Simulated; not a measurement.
# Na_i (8-fold void) (0) in a 54-atom cell of NaCl (Fm-3m), part 2 of 2

One charge state (0) of a self-interstitial in NaCl (Fm-3m), run in a cell of 54 host atoms with 1 Na put in.

Plane-wave PAW DFT, PBEsol; relaxation and single points of a defect supercell.

So far: Starting point; Geometry, PBEsol.

### 3. Single point on the relaxed structure

Level of this step: plane-wave PAW DFT, PBEsol; single point of a neutral defect supercell on the structure relaxed with PBEsol; PAW set soft_1.

Defect states can disperse in a cell of this size, so the energy is taken again at a 2×2×2 shifted mesh, on the relaxed structure. This run also reports how far each state near the gap is spread, and the spin density at the nuclei.

The sampling is now a 2×2×2 shifted mesh.

q0_M1.point/input.yaml

```yaml
crystal:
  checkpoint: "../q0_M1.relax.run"
  host: checkpoint
basis:
  ecutwfc: 420
  xc_grid: 2
hamiltonian:
  xc: pbesol
  pseudopotentials: { kind: paw, paw: { folder: soft_1 }, xc_functional: pbe }
kpoints:
  mp_grid: { grid: [2, 2, 2], shift: [0.5, 0.5, 0.5] }
magnetization:
  spin_polarized: true
  initial_magnetization: 1
  spin_locking: { lock_magnetization: hard }
scf:
  occupations: { method: fermi_dirac, width: 0.01 }
  max_iter: 80
output:
  forces: true
  eigenvalues: true
  charged_corrections:
    epsilon: 2.56
    static_epsilon: 6.02
    defect_position: [0.25, 0.25, 0.916667]
  eigenstates: { localisation: true }
  populations: true
  efg: {}
checkpoint:
  read: "../q0_M1.relax.run"
  write: "../q0_M1.point.run"
  compress: false
  write_wavefunctions: false
  write_every: 100000
```

On the command line:

```console
> dft run input.yaml --threads 4 --pin off --max-ram 7536MiB --backend cpu --events-out ev --progress --plain --runs-dir out
```

Numbers of over 12 decimals in the logs are rounded to 6 here.

The program printed:

```text
[...]
crystal.checkpoint: the structure is that of <dir>, a `relax` run, at its step 5: its result, under pbesol at a charge of 0 e; 55 atoms read, 0 with a starting moment; crystal.structure_sha256 for this input is
[...]
Crystal: 55 atoms, lattice volume = 1186.628 Å³
Basis set: ecut = 420 eV, 23289 PW (Γ), exchange–correlation on 160×160×160 points (8 copies of the dense FFT grid, shifted against one another)
Bands: 276, of which v1, the nominal top of the filled ones, is band 221 counted from 1 (220 counted from 0)
Symmetry: 1 space group operations
[...]
k-points: 4 of 8 (time reversal used)
[...]
Stability of the state it starts from, as read at its close in the collinear treatment: not read negative (Ritz values of 1 − χ₀K, real part plus size of imaginary part, from 1.2 to 1.3, by its mixing steps under no symmetry); [...]
Starting moments: Σ|m| = 1 μB on 55 of 55 sites; this step starts from the density that it was given
[...]
iter 1 solved again at ethr=2.24e-6 eV; its pass at ethr=3.10e-3 eV (dr2=9.90e-3 eV) is discarded
[...]
SCF iter   7: F=-70060.881036 eV  HF=-70060.881036 eV  |F-HF|=3.59e-9  |Δ(HF+E_count)|=   3.94e-8  Δρ=6.14e-7 (↑5.81e-7 ↓6.14e-7)  dr2=1.79e-8  dr2_m=3.97e-10  M=1.000 μB ∫|m|=1.024 μB  ethr=2.27e-11  ⟨swp⟩=13.8  Hψ=12851  notcnv=0
SCF 1 converged in 7 iterations: F = -70060.881036 eV  dr2 = 1.79e-8
[...]
SCF converged after 7 iterations
[...]
Magnetization: 1.0000 μB (221.0000 up, 220.0000 down)
Absolute magnetization: 1.0239 μB (∫|ρ↑−ρ↓|, with the PAW one-centre terms)
[...]
Per-site moments (μB) at R_I (Å): [(0.00600888, 1.138967), (0.00745737, 1.036756), (0.00547278, 1.139367), [... 52 left out ...]
Free energy (F): -70060.881036 eV
[...]
Internal energy: -70060.881036 eV  (E = F + TS)
E sigma→0 (E₀):  -70060.881036 eV
Fermi energy:    6.675618 (↑ 7.127504, ↓ 3.850141) eV
[...]
--- Forces (eV/Å), atoms counted from 1 ---
  atom   1  Na     0.00066488     0.00042418     0.02061608
  atom   2  Cl     0.03849679     0.03831890    -0.04414996
  [... 3 atoms left out ...]
  atom   6  Cl    -0.03688615    -0.03658939    -0.03615323
  atom   7  Na    -0.01536538     0.01073971     0.01086264
  [... 4 atoms left out ...]
  atom  12  Cl     0.03826104    -0.04481841     0.03785223
  [... 4 atoms left out ...]
  atom  17  Na    -0.00498738     0.02060577    -0.00501560
  [... 1 atom left out ...]
  atom  19  Na     0.01082626    -0.01551193     0.01083134
  [... 4 atoms left out ...]
  atom  24  Cl    -0.04443012     0.03866063     0.03787604
  atom  25  Na    -0.00788898    -0.00803351    -0.00831965
  [... 3 atoms left out ...]
  atom  29  Na     0.01050622     0.01027453    -0.01524521
  [... 25 atoms left out ...]
  atom  55  Na     0.00056607     0.00161395     0.00159516
  max |Σ_I F_I| component: 4.80e-6 eV/Å
--- PAW observables at the nuclei: V_zz in 10²¹ V/m², potentials from the cell's mean, atoms counted from 1 ---
  [... 2 lines on atoms farther from the defect left out ...]
  atom   2  Cl V_zz =    +0.659891   η = 0.0284   by run symmetry: allowed
            electrostatic potential = -1772.548825 V   contact ρ = 24197.385023 e/Å³   contact ρ_s (e/Å³): all electrons +1.558926, valence +1.568691
  [... 6 lines on atoms farther from the defect left out ...]
  atom   6  Cl V_zz =    +0.748382   η = 0.0050   by run symmetry: allowed
[...]
atom   7  Na V_zz =    +0.822691   η = 0.0050   by run symmetry: allowed
[...]
atom  12  Cl V_zz =    +0.661033   η = 0.0361   by run symmetry: allowed
[...]
atom  17  Na V_zz =    -0.040934   η = 0.5586   by run symmetry: allowed
[...]
atom  19  Na V_zz =    +0.820190   η = 0.0053   by run symmetry: allowed
[...]
atom  24  Cl V_zz =    +0.663033   η = 0.0326   by run symmetry: allowed
[...]
atom  25  Na V_zz =    +0.828023   η = 0.0009   by run symmetry: allowed
[...]
atom  29  Na V_zz =    +0.819028   η = 0.0051   by run symmetry: allowed
[...]
atom  55  Na V_zz =    +0.009535   η = 0.9717   by run symmetry: allowed
[...]
--- Band table (eV; the first three rows and the last of 8) ---
[...]
[... further k-points left out ...]
--- Löwdin populations: 55 sites ---
  site symbol       q [e]    m [muB]
     0     Na      8.3344     0.0235
     1     Cl      7.6469     0.0149
  [... 3 atoms left out ...]
     5     Cl      7.6467     0.0149
     6     Na      8.3467     0.0488
  [... 4 atoms left out ...]
    11     Cl      7.6469     0.0149
  [... 4 atoms left out ...]
    16     Na      8.3320     0.0210
  [... 1 atom left out ...]
    18     Na      8.3466     0.0486
  [... 4 atoms left out ...]
    23     Cl      7.6469     0.0149
    24     Na      8.3489     0.0510
  [... 3 atoms left out ...]
    28     Na      8.3466     0.0486
  [... 25 atoms left out ...]
    54     Na      8.3943     0.0823
  spilling = 0.002455 (of n_electrons = 441.000000)
```

It took 2.5 min on 4 threads of Arm Neoverse V2, shared host; peak memory 5.9 GiB; 9.2 min of CPU time.

Reading the cycles: dr2 is the Hartree energy of the density residual (eV), the measure of convergence; HF is the Harris–Foulkes estimate of the energy, which meets the free energy F at convergence.

Under PBEsol at a 2×2×2 shifted mesh the largest force component on this structure is 0.04 eV/Å.

States next to the filling edge at the first k-point, on the run's own zero (eigenstates.tsv). The participation number counts the atoms that a state is spread over, of 55; bands count from 0.

| spin | band | energy (eV) | occupation | participation | largest share on | share |
| --- | --- | --- | --- | --- | --- | --- |
| down | 214 | 1.063 | 1.00 | 17.0 | Cl16 | 0.09 |
| down | 215 | 1.080 | 1.00 | 20.9 | Cl16 | 0.08 |
| down | 216 | 1.118 | 1.00 | 22.4 | Cl54 | 0.10 |
| down | 217 | 1.118 | 1.00 | 22.3 | Cl40 | 0.10 |
| down | 218 | 1.237 | 1.00 | 24.5 | Cl18 | 0.07 |
| down | 219 | 1.237 | 1.00 | 24.5 | Cl4 | 0.07 |
| down | 220 | 6.457 | 0.00 | 51.7 | Na7 | 0.03 |
| down | 221 | 7.668 | 0.00 | 46.5 | Na25 | 0.05 |
| down | 222 | 8.078 | 0.00 | 42.7 | Na55 | 0.06 |
| down | 223 | 8.160 | 0.00 | 34.4 | Na7 | 0.08 |
| down | 224 | 8.161 | 0.00 | 34.5 | Na29 | 0.09 |
| up | 215 | 1.073 | 1.00 | 20.6 | Cl16 | 0.08 |
| up | 216 | 1.111 | 1.00 | 22.3 | Cl54 | 0.10 |
| up | 217 | 1.111 | 1.00 | 22.2 | Cl40 | 0.10 |
| up | 218 | 1.230 | 1.00 | 24.4 | Cl18 | 0.07 |
| up | 219 | 1.230 | 1.00 | 24.4 | Cl4 | 0.07 |
| up | 220 | 6.377 | 1.00 | 50.6 | Na7 | 0.03 |
| up | 221 | 7.584 | 0.00 | 44.2 | Na25 | 0.05 |
| up | 222 | 7.993 | 0.00 | 42.1 | Na55 | 0.06 |
| up | 223 | 8.067 | 0.00 | 31.0 | Na7 | 0.09 |
| up | 224 | 8.069 | 0.00 | 31.1 | Na29 | 0.10 |
| up | 225 | 8.201 | 0.00 | 44.3 | Na25 | 0.07 |

Löwdin populations of the atoms near the centre, and their excess over far atoms of the same element, which can also hold differences between inequivalent host sites (the log counts sites from 0):

| atom | distance from the centre (Å) | electrons | excess |
| --- | --- | --- | --- |
| Na55 | 0.01 | 8.394 | 0.065 |
| Cl24 | 2.51 | 7.647 | -0.002 |
| Cl12 | 2.51 | 7.647 | -0.002 |
| Cl6 | 2.51 | 7.647 | -0.002 |
| Cl2 | 2.52 | 7.647 | -0.002 |
| Na29 | 2.85 | 8.347 | 0.017 |
| Na25 | 2.85 | 8.349 | 0.019 |
| Na7 | 2.86 | 8.347 | 0.017 |

The atoms' spheres hold 0.31 of the 1 μB, none over 0.02 μB.

Isotropic hyperfine couplings from the contact spin densities (Fermi contact term with core polarisation, no dipolar part), the largest:

| atom | isotope | distance from the centre (Å) | contact spin density (e/Å³) | A (MHz) |
| --- | --- | --- | --- | --- |
| Na55 | 23Na | 0.01 | 0.698 | 122.3 |
| Cl6 | 35Cl | 2.51 | 1.62 | 105.0 |
| Cl2 | 35Cl | 2.52 | 1.56 | 101.3 |
| Cl12 | 35Cl | 2.51 | 1.56 | 101.3 |
| Cl24 | 35Cl | 2.51 | 1.56 | 101.2 |
| Na25 | 23Na | 2.85 | 0.512 | 89.8 |
| Na7 | 23Na | 2.86 | 0.489 | 85.7 |
| Na19 | 23Na | 2.86 | 0.487 | 85.4 |
| Na29 | 23Na | 2.85 | 0.487 | 85.3 |
| Cl8 | 35Cl | 4.70 | 0.786 | 51.1 |

### 4. One more run at this charge

The first relaxation is repeated from another random start, with a change in its input.

q0_M1.try0/input.yaml

```yaml
crystal:
  lattice:
    - [0.0, 8.4028819, 8.4028819]
    - [8.4028819, 0.0, 8.4028819]
    - [8.4028819, 8.4028819, 0.0]
  atoms:
    - { symbol: Na, position: [0.0, 0.0, 0.0] }
    - { symbol: Cl, position: [0.16666667, 0.16666667, 0.16666667] }
[... 3 atom lines left out ...]
    - { symbol: Cl, position: [0.16666667, 0.16666667, 0.83333333] }
    - { symbol: Na, position: [0.0, 0.33333333, 0.0] }
    - { symbol: Cl, position: [0.16666667, 0.5, 0.16666667] }
    - { symbol: Na, position: [0.0, 0.33333333, 0.33333333] }
[... 2 atom lines left out ...]
    - { symbol: Cl, position: [0.16666667, 0.5, 0.83333333] }
[... 6 atom lines left out ...]
    - { symbol: Na, position: [0.33333333, 0.0, 0.0] }
    - { symbol: Cl, position: [0.5, 0.16666667, 0.16666667] }
[... 3 atom lines left out ...]
    - { symbol: Cl, position: [0.5, 0.16666667, 0.83333333] }
    - { symbol: Na, position: [0.33333333, 0.33333333, 0.0] }
[... 3 atom lines left out ...]
    - { symbol: Na, position: [0.33333333, 0.33333333, 0.66666667] }
[... 25 atom lines left out ...]
    - { symbol: Na, position: [0.25, 0.25, 0.916667] }
  host:
    repeats: [3, 3, 3]
    atoms:
      - { symbol: Na, position: [0.0, 0.0, 0.0] }
      - { symbol: Cl, position: [0.5, 0.5, 0.5] }
basis:
  ecutwfc: 420
  xc_grid: 2
hamiltonian:
  xc: pbesol
  pseudopotentials: { kind: paw, paw: { folder: soft_1 }, xc_functional: pbe }
kpoints:
  mp_grid: { grid: [1, 1, 1], shift: [0.25, 0.25, 0.25] }
magnetization:
  spin_polarized: true
  initial_magnetization: 1
  spin_locking: { lock_magnetization: hard }
scf:
  occupations: { method: fixed }
  max_iter: 80
output:
  forces: true
  charged_corrections:
    epsilon: 2.56
    static_epsilon: 6.02
    defect_position: [0.25, 0.25, 0.916667]
relax:
  f_tol: 0.02
  max_steps: 40
  random_displacement: { amplitude: 0.2, seed: 8562 }
```

The program printed:

```text
[...]
Crystal: 55 atoms, lattice volume = 1186.628 Å³
Basis set: ecut = 420 eV, 23289 PW (Γ), exchange–correlation on 160×160×160 points (8 copies of the dense FFT grid, shifted against one another)
Bands: 276, of which v1, the nominal top of the filled ones, is band 221 counted from 1 (220 counted from 0)
Symmetry: 1 space group operations
k-points: 1
[...]
Starting moments: Σ|m| = 1 μB on 55 of 55 sites
[...]
SCF iter   1: F=—  HF=-70086.062592 eV  |F-HF|=—  |Δ(HF+E_count)|=         —  Δρ=3.87e-2 (↑3.67e-2 ↓3.87e-2)  dr2=6.25e1  dr2_m=2.81e-2  M=1.000 μB ∫|m|=1.002 μB  β_m=0.30  ethr=3.10e-3  ⟨swp⟩=6.0  Hψ=1600  notcnv=0  defer=106
[...]
SCF iter   8: F=-70056.962276 eV  HF=-70056.962276 eV  |F-HF|=1.36e-7  |Δ(HF+E_count)|=   2.26e-5  Δρ=6.36e-6 (↑6.33e-6 ↓6.36e-6)  dr2=1.47e-6  dr2_m=4.88e-9  M=1.000 μB ∫|m|=1.050 μB  ethr=2.27e-9  ⟨swp⟩=4.5  Hψ=1605  notcnv=0
SCF 1 converged in 8 iterations: F = -70056.962276 eV  dr2 = 1.47e-6
[...]
relax step   1: F+E_penalty+E_count = -70056.96227601 eV  Δ(F+E_penalty+E_count) = +0.000e0 eV  max|allowed force component| = 1.304e0 eV/Å  Δτ_max = 0.0000 Å  (8 SCF iters, dr2 threshold 1.00e-5 eV, accepted)
[...]
relax step   2: F+E_penalty+E_count = -70059.63348034 eV  Δ(F+E_penalty+E_count) = -2.671e0 eV  max|allowed force component| = 9.901e-1 eV/Å  Δτ_max = 0.1965 Å  (6 SCF iters, dr2 threshold 1.00e-4 eV, accepted)
[...]
relax step   5: F+E_penalty+E_count = -70060.98135552 eV  Δ(F+E_penalty+E_count) = -2.879e-2 eV  max|allowed force component| = 7.333e-3 eV/Å  Δτ_max = 0.0710 Å  (6 SCF iters, dr2 threshold 1.28e-6 eV, accepted)
[...]
relax step   6: F+E_penalty+E_count = -70060.98135574 eV  Δ(F+E_penalty+E_count) = -2.215e-7 eV  max|allowed force component| = 7.134e-3 eV/Å  Δτ_max = 0.0000 Å  (3 SCF iters, accepted)
NSCF: frozen V_eff on 1 k-points
[...]
SCF converged after 3 iterations
Magnetization: 1.0000 μB (221.0000 up, 220.0000 down)
Absolute magnetization: 1.0393 μB (∫|ρ↑−ρ↓|, with the PAW one-centre terms)
[...]
Per-site moments (μB) at R_I (Å): [(0.00627314, 1.140049), (0.00513121, 1.035790), (0.00654452, 1.138921), [... 52 left out ...]
Free energy (F): -70060.981356 eV
[...]
Internal energy: -70060.981356 eV  (E = F + TS)
E sigma→0 (E₀):  -70060.981356 eV
Fermi energy:    6.373349 (↑ 6.373349, ↓ 1.252152) eV
[...]
--- Forces (eV/Å), atoms counted from 1 ---
  atom   1  Na    -0.00123048    -0.00293434     0.00000950
  atom   2  Cl    -0.00618069    -0.00461069     0.00273614
  [... 3 atoms left out ...]
  atom   6  Cl     0.00262940     0.00272392    -0.00386409
  atom   7  Na     0.00108301     0.00161369    -0.00406499
  [... 4 atoms left out ...]
  atom  12  Cl     0.00024515    -0.00162684     0.00024324
  [... 6 atoms left out ...]
  atom  19  Na    -0.00179454     0.00588195    -0.00141112
  atom  20  Cl     0.00136493     0.00249135     0.00117068
  [... 3 atoms left out ...]
  atom  24  Cl     0.00130260    -0.00279042    -0.00281123
  atom  25  Na     0.00058806     0.00320665    -0.00040821
  [... 3 atoms left out ...]
  atom  29  Na    -0.00154570    -0.00045864     0.00359900
  [... 25 atoms left out ...]
  atom  55  Na     0.00049445    -0.00713277     0.00513163
  max |Σ_I F_I| component: 6.96e-5 eV/Å
--- Band table (eV) ---
[...]
--- Relaxed structure (6 steps of the walk, 6 accepted, 0 SCFs on fresh bases) ---
  F+E_penalty+E_count = -70060.98135574 eV   max|allowed force component| = 7.134e-3 eV/Å
  atoms:
    - { symbol: Na, position: [-0.004032, -0.001557, 0.003300] }
    - { symbol: Cl, position: [0.161535, 0.164642, 0.178887] }
    [... 3 atoms left out ...]
    - { symbol: Cl, position: [0.162497, 0.164992, 0.831653] }
    - { symbol: Na, position: [-0.045535, 0.349948, 0.015802] }
    [... 4 atoms left out ...]
    - { symbol: Cl, position: [0.162242, 0.509006, 0.832838] }
    [... 6 atoms left out ...]
    - { symbol: Na, position: [0.346428, -0.043522, 0.016389] }
    - { symbol: Cl, position: [0.501956, 0.164010, 0.172010] }
    [... 3 atoms left out ...]
    - { symbol: Cl, position: [0.507632, 0.164680, 0.832131] }
    - { symbol: Na, position: [0.346093, 0.349746, 0.016264] }
    [... 3 atoms left out ...]
    - { symbol: Na, position: [0.345794, 0.348579, 0.625468] }
    [... 25 atoms left out ...]
    - { symbol: Na, position: [0.248592, 0.249641, 0.920100] }
```

It took 1.9 min on 4 threads; peak memory 3.2 GiB; 7.5 min of CPU time.

The change under test: another random start. Keys that steer the run, such as step limits, occupations and the start, can differ too, as the input shows.

The steps of the relaxation:

| step | energy less that of the first step (eV) | largest force component (eV/Å) |
| --- | --- | --- |
| 1 | 0.0000 | 1.3042 |
| 2 | -2.6712 | 0.9901 |
| 3 | -3.6757 | 0.5060 |
| 4 | -3.9903 | 0.1345 |
| 5 | -4.0191 | 0.0073 |
| 6 | -4.0191 | 0.0071 |

The atoms that moved most (Å, from the sites as typed, ahead of the random displacement, the mean shift of all atoms taken out):

| atom | dx | dy | dz | length |
| --- | --- | --- | --- | --- |
| Na19 | -0.253 | 0.245 | -0.250 | 0.432 |
| Na25 | 0.250 | 0.242 | 0.250 | 0.428 |
| Na7 | 0.248 | -0.252 | -0.238 | 0.426 |
| Na29 | -0.243 | -0.244 | 0.238 | 0.418 |
| Cl2 | 0.061 | 0.057 | -0.055 | 0.100 |
| Cl24 | -0.051 | 0.052 | 0.053 | 0.090 |
| Cl6 | -0.053 | -0.051 | -0.044 | 0.086 |
| Cl12 | 0.047 | -0.044 | 0.044 | 0.078 |

With the change (another random start) the relaxation ends 0.000 eV above the first, level with it.

From the caveats of place-levels on the PBEsol run of this state at a 2×2×2 shifted mesh, each cut to its opening words:

- charge 0 (1 μB): a band-filling correction moves a carrier to the host's band edge, which changes its energy by -0.146 eV
- charge 0 (1 μB): its displacements don't fall off away from the defect: farther atoms stand 0.034 Å off the host's places
- charge 0 (1 μB): its moments are held at its close (magnetization.spin_locking), by a field of 0.219 eV a Bohr magneton, and its energy and levels are of the state that this [...]

The relaxation ends 73 meV an atom lower than the displaced start, with a largest force component of 0.0071 eV/Å.

### 5. What came out

```
charge                                                                 : 0
total moment                                                           : 1.00 μB, locked in the input
energy gained in the first finished relaxation of this state as set up : 1.50 eV, from the start as set up
largest displacement from the places given at the start                : 0.43 Å
neighbours of Na55                                                     : Cl 2.51, Cl 2.51, Cl 2.51, Cl 2.51, Na 2.85, Na 2.85, Na 2.85, Na 2.85 Å
states at the filling edge                                             : highest filled above lowest empty
```

What this shows: At charge 0 the cell relaxes by 1.50 eV from its start (a figure that depends in part on that start) in its first finished relaxation; after the last one (PBEsol) atoms stand up to 0.43 Å from the places given at the start. place-levels (PBEsol) holds charge 0 at 1 μB, and puts (+1/0) at 5.05 eV (with band filling) and (0/−1) at 5.05 eV (with band filling) above the valence top, with a gap of 5.01 eV. The energy fell by 1.501 eV from the randomly displaced start; against the sites as typed, Na7 ends farthest off, by 0.43 Å, once the mean shift is taken out. Under PBEsol at a 2×2×2 shifted mesh, the highest filled level lies above the lowest empty one, over k-points or spin channels, under a smearing of 0.01 eV. Under PBEsol at a 2×2×2 shifted mesh, the place-levels run that reads this state adds a band-filling term of -0.15 eV, which it does where it finds carriers beyond a band edge of the host. Under PBEsol the spin or a carrier reads as spread out; as far as it is, those hyperfine couplings shrink as the cell grows and aren't those of a centre alone. With the change (another random start) the relaxation ends 0.000 eV above the first, level with it. Keep in mind: PBEsol makes the gap too small and tends to spread out bound carriers.

[Logs are printed without paths, hosts, clocks, repeated set-up lines and the standing remarks that a program may print on its own settings, such as how far it seeks lower states.]

[Hosts, paths, dates, database ids (printed as entryN), source tags and the programs' standing remarks are cut or masked in the printed files.]

[A defect's name tells the site on which it was built; relaxed atoms can leave that site.]

[For some hosts the program warned that the k-mesh of the response run may be too coarse for force constants and the static dielectric constant; such warnings are not shown here.]
